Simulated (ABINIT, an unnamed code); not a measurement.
# Excitons of RbCl (Fm-3m): kernels and approximations, part 2 of 2

Aim: the absorption spectrum of RbCl (Fm-3m) with electron-hole interaction, and what each part of the kernel does.

ABINIT 10.8.3 and the unnamed code; LDA and many-body steps on it, plane waves. Known limits of the many-body steps: not at the basis limit; no spin-orbit coupling; bindings not settled in the k mesh.

So far. Step 6 (Beyond Tamm-Dancoff): The lowest state lies at 6.520 eV, 1.160 eV under the direct gap. Step 8 (Dielectric constant by perturbation theory): The field response gives a mean ε∞ of 2.42, which the model screening below takes as its input.

The database entry behind the starting cell differs from later determinations by our own check (about 0.5 % short), so it need not match the best structure at ambient conditions.

### 10. Empty states on the mesh, 6×6×6 mesh, 22 bands

This step: DFT, LDA, plane waves, norm-conserving pseudopotentials.

The input, run.abi:

```
acell 3*1.0 Angstrom
rprim 
  -0.000000000000 3.274000000000 3.274000000000
  3.274000000000 0.000000000000 3.274000000000
  3.274000000000 3.274000000000 -0.000000000000
ntypat 2
znucl 37 17
natom 2
typat 1 2
xred 
  0.000000000000 0.000000000000 0.000000000000
  0.500000000000 0.500000000000 0.500000000000
pp_dirpath "pseudos"
pseudos "Rb.upf, Cl.upf"
ecut 24
ngkpt 6 6 6
nshiftk 1
shiftk 0.11 0.21 0.31
kptopt 3
chksymbreak 0
iscf -2
irdden 1
istwfk *1
nband 22
nbdbuf 4
tolwfr 1e-09
nstep 60
prtvol 0
indata_prefix "in"
outdata_prefix "out"
tmpdata_prefix "tmp"
```

On the command line:

```sh
> OMP_NUM_THREADS=1 mpirun -n 4 abinit run.abi > log
```

This step gave:

```
gap                                                           : 4.649 eV
k of the valence top                                          : 0.0183, 0.035, 0.0517
k of the conduction bottom                                    : 0.0183, 0.035, 0.0517
least direct gap                                              : 4.649 eV
k points computed                                             : 216
lowest point of the top converged band, above the valence top : 13.98 eV
```

On this mesh the gap is 4.649 eV.

### 11. Denser, shifted k mesh (6×6×6)

This step: Bethe-Salpeter equation on LDA with a scissors shift, plane waves, norm-conserving pseudopotentials.

Edit run.abi of step 10 so:

```diff
@@ -20,10 +20,23 @@
 chksymbreak 0
-iscf -2
+istwfk *1
+occopt 1
+irdwfk 1
+optdriver 99
+bs_calctype 1
+mbpt_sciss 3.085 eV
+bs_loband 6
+nband 14
+bs_exchange_term 1
+bs_coulomb_term 21
+bs_coupling 0
+bs_algorithm 2
+bs_freq_mesh 0 14 0.1 eV
+zcut 0.15 eV
+ecuteps 3
+ecutwfn 12
+inclvkb 2
+mdf_epsinf 2.42
 irdden 1
-istwfk *1
-nband 22
-nbdbuf 4
-tolwfr 1e-09
-nstep 60
-prtvol 0
+bs_haydock_niter 300
+bs_haydock_tol -0.02 0
 indata_prefix "in"
```

This step gave:

- direct gap of the transition levels: 7.734 eV
- transitions in the window: 3888
- Coulomb term of one mesh cell: 0.6817 eV

### 12. Empty states on the mesh, 6×6×6 mesh, 22 bands

This step: DFT, LDA, plane waves, norm-conserving pseudopotentials.

Edit run.abi of step 11 so:

```diff
@@ -20,23 +20,10 @@
 chksymbreak 0
+iscf -2
+irdden 1
 istwfk *1
-occopt 1
-irdwfk 1
-optdriver 99
-bs_calctype 1
-mbpt_sciss 3.085 eV
-bs_loband 6
-nband 14
-bs_exchange_term 1
-bs_coulomb_term 21
-bs_coupling 0
-bs_algorithm 2
-bs_freq_mesh 0 14 0.1 eV
-zcut 0.15 eV
-ecuteps 3
-ecutwfn 12
-inclvkb 2
-mdf_epsinf 2.42
-irdden 1
-bs_haydock_niter 300
-bs_haydock_tol -0.02 0
+nband 22
+nbdbuf 4
+tolwfr 1e-09
+nstep 60
+prtvol 0
 indata_prefix "in"
```

Numbers from this step:

```
gap                                                           : 4.649 eV
k of the valence top                                          : 0.0183, 0.035, 0.0517
k of the conduction bottom                                    : 0.0183, 0.035, 0.0517
least direct gap                                              : 4.649 eV
k points computed                                             : 216
lowest point of the top converged band, above the valence top : 13.98 eV
```

On this mesh the gap is 4.649 eV.

### 13. Denser, shifted k mesh (6×6×6)

This step: Bethe-Salpeter equation on LDA with a scissors shift, plane waves, norm-conserving pseudopotentials.

Edit run.abi of step 12 so:

```diff
@@ -20,10 +20,23 @@
 chksymbreak 0
-iscf -2
+istwfk *1
+occopt 1
+irdwfk 1
+optdriver 99
+bs_calctype 1
+mbpt_sciss 3.085 eV
+bs_loband 6
+nband 14
+bs_exchange_term 1
+bs_coulomb_term 21
+bs_coupling 0
+bs_algorithm 2
+bs_freq_mesh 0 14 0.1 eV
+zcut 0.15 eV
+ecuteps 3
+ecutwfn 12
+inclvkb 2
+mdf_epsinf 2.42
 irdden 1
-istwfk *1
-nband 22
-nbdbuf 4
-tolwfr 1e-09
-nstep 60
-prtvol 0
+bs_haydock_niter 300
+bs_haydock_tol -0.02 0
 indata_prefix "in"
```

This step gave:

| Item | Value |
| --- | --- |
| direct gap of the transition levels | 7.734 eV |
| transitions in the window | 3888 |
| Coulomb term of one mesh cell | 0.6817 eV |

The ε₂ has structure finer than the step of the table below, so its rows give means over 0.25 eV, whole bins alone (the curve runs from 0 to 13.9 eV). Peaks (eV: height): BSE 6.800: 3.49, 8.100: 3.91, 10.900: 4.86; no electron-hole interaction 10.700: 3.24, 12.700: 4.13; Kohn-Sham, no shift 7.600: 3.24, 9.700: 4.11.

Mean over the three Cartesian directions of q; broadening 0.15 eV; transition window only. Limits: finite bands, cutoff and mesh; no spin-orbit coupling; exciton not shown settled in the k mesh. Table of ε₂ by photon energy; means over each step:

```
photon energy (eV)      BSE  no electron-hole interaction  Kohn-Sham, no shift
              0.25   9.1e-4                        5.0e-4              0.00135
              0.50  0.00189                         0.001              0.00277
              0.75  0.00282                       0.00150              0.00420
              1.00  0.00380                       0.00200              0.00570
              1.25  0.00489                       0.00250              0.00729
              1.50  0.00598                       0.00300              0.00900
              1.75  0.00715                       0.00355               0.0109
              2.00  0.00843                       0.00413               0.0130
              2.25  0.00981                       0.00475               0.0154
              2.50   0.0113                       0.00541               0.0181
              2.75   0.0131                       0.00610               0.0214
              3.00   0.0150                       0.00683               0.0253
              3.25   0.0173                       0.00766               0.0303
              3.50   0.0198                       0.00853               0.0367
              3.75   0.0229                       0.00950               0.0457
              4.00   0.0266                        0.0106               0.0597
              4.25   0.0312                        0.0117               0.0878
              4.50   0.0368                        0.0131                0.175
              4.75   0.0442                        0.0146                0.263
              5.00   0.0540                        0.0163                0.408
              5.25   0.0677                        0.0184                0.693
              5.50   0.0881                        0.0208                0.808
              5.75    0.121                        0.0236                0.776
              6.00    0.182                        0.0271                 1.00
              6.25    0.319                        0.0315                 1.58
              6.50    0.797                        0.0372                 1.97
              6.75     2.62                        0.0449                 2.13
              7.00     2.43                        0.0567                 2.28
              7.25     1.95                        0.0778                 2.68
              7.50     1.56                         0.137                 3.08
              7.75     1.68                         0.251                 2.97
              8.00     3.13                         0.326                 2.24
              8.25     2.62                         0.611                 1.77
              8.50     1.89                         0.794                 1.40
              8.75     1.52                         0.784                 1.31
              9.00     1.51                         0.881                 1.64
              9.25     1.58                          1.36                 2.31
              9.50     1.42                          1.89                 3.67
              9.75     1.35                          2.08                 3.92
             10.00     1.41                          2.22                 3.21
             10.25     1.19                          2.52                 3.02
             10.50     1.42                          2.97                 2.99
             10.75     3.13                          3.12                 2.25
             11.00     4.05                          2.49                 1.53
             11.25     3.12                          1.90                 1.18
             11.50     2.86                          1.52                0.919
             11.75     2.38                          1.28                0.637
             12.00     1.84                          1.51                0.357
             12.25     1.49                          2.00                0.191
             12.50     1.35                          3.22                0.113
             12.75     1.23                          4.02               0.0812
             13.00    0.931                          3.44               0.0636
             13.25    0.691                          3.01               0.0519
             13.50    0.559                          3.07               0.0435
             13.75    0.482                          2.56               0.0372
```

### 14. Window without empty bands

Edit run.abi of step 13 so:

```diff
@@ -15,6 +15,6 @@
 ecut 24
-ngkpt 6 6 6
+ngkpt 4 4 4
 nshiftk 1
-shiftk 0.11 0.21 0.31
-kptopt 3
+shiftk 0 0 0
+kptopt 1
 chksymbreak 0
@@ -27,16 +27,13 @@
 bs_loband 6
-nband 14
+nband 8
 bs_exchange_term 1
-bs_coulomb_term 21
+bs_coulomb_term 11
 bs_coupling 0
-bs_algorithm 2
-bs_freq_mesh 0 14 0.1 eV
+bs_algorithm 1
+bs_freq_mesh 0 11 0.1 eV
 zcut 0.15 eV
-ecuteps 3
+ecuteps 4
 ecutwfn 12
 inclvkb 2
-mdf_epsinf 2.42
-irdden 1
-bs_haydock_niter 300
-bs_haydock_tol -0.02 0
+irdscr 1
 indata_prefix "in"
```

The run stopped with an error.

The program's words: BSp%nbnds cannot be smaller than homo while BSp%nbnds = 8 and Dtset%nelect =    16.00

The fault put into this input: window without empty bands.

### 15. The runs together

```
                                   run   mesh  transitions  broadening (eV)  direct gap (eV)  lowest state (eV)  binding (eV)  mesh cell's term (eV)  tallest peak (eV)  height
            triplet (no exchange term)  4×4×4          384             0.15            7.680              6.480         1.200                  1.072                  -       -
                   beyond Tamm-Dancoff  4×4×4          384             0.15            7.680              6.520         1.160                  1.072               7.60    3.71
RPA with local fields (no direct term)  4×4×4         1152             0.15            7.680                  -             -                      -                  -       -
                       model screening  4×4×4         1152             0.15            7.680                  -             -                  1.023               7.70    4.49
        denser, shifted k mesh (6×6×6)  6×6×6         3888             0.15            7.734                  -             -                  0.682              10.90    4.86
        denser, shifted k mesh (6×6×6)  6×6×6         3888             0.15            7.734                  -             -                  0.682              10.90    4.86
```

### 16. What came out

```yaml
triplet_no_exchange_term: lowest state 6.480 eV (not settled in the k mesh)
beyond_tamm_dancoff: lowest state 6.520 eV (not settled in the k mesh)
rpa_with_local_fields_no_direct_term: -
model_screening: tallest peak 7.7 eV
denser_shifted_k_mesh_6x6x6: tallest peak 10.9 eV
denser_shifted_k_mesh_6x6x6: tallest peak 10.9 eV
```

**Reading.** On the 4×4×4 mesh the lowest exciton lies at 6.480 eV, 1.200 eV below the direct gap; one cell of the mesh carries a screened Coulomb term of 1.07 eV, so this binding is not shown settled. Beyond Tamm-Dancoff, against «triplet (no exchange term)»: the lowest state moves by +0.040 eV (keys changed: bs_exchange_term and bs_coupling). RPA with local fields (no direct term), against «triplet (no exchange term)»: the curve's highest value lies at the end of the range, so no peak is compared. Denser, shifted k mesh (6×6×6), against «model screening (4×4×4)»: the tallest peak goes from 7.70 eV to 10.90 eV (keys changed: ngkpt, shiftk, kptopt and ecuteps). Denser, shifted k mesh (6×6×6), against «denser, shifted k mesh (6×6×6)»: the tallest peak stays. For «beyond Tamm-Dancoff» the program prints the energy to 0.01 eV alone, so further digits and smaller shifts mean nothing. A rigid shift treats all transitions alike. In the G0W0 table the openings from the upper filled bands to the empty bands at the same k run from +3.08 to +3.54 eV (median +3.54), where the shift is +3.08 eV, so peaks stand off by such differences. Lines within a few meV of each other can be one level split by numerical noise, or distinct levels. Screening is static and electronic alone, and only transitions inside the band window count. The many-body steps are scalar-relativistic: spin-orbit coupling is not in them.

[Paths, hosts, dates, memory and timing lines, banners, echoed tables and standing remarks are left out of the program output.]

[Logs are printed without paths, hosts, clocks, repeated set-up lines and the standing remarks that a program may print on its own settings, such as how far it seeks lower states.]

[Runs of the session that timed out or met a known fault of the program may be left out.]

[Hosts, paths, dates, database ids (printed as entryN), source tags and the programs' standing remarks are cut or masked in the printed files.]

[G0W0 gaps are taken among the corrected bands and points alone; a level outside them can change the order at an edge.]

[Where the unnamed code stands beside ABINIT at settings called matched, ABINIT's density can come from a denser mesh and the files from another edition; pairs whose starting gaps differed by over 0.03 eV were left out, so agreement reads better than it is.]
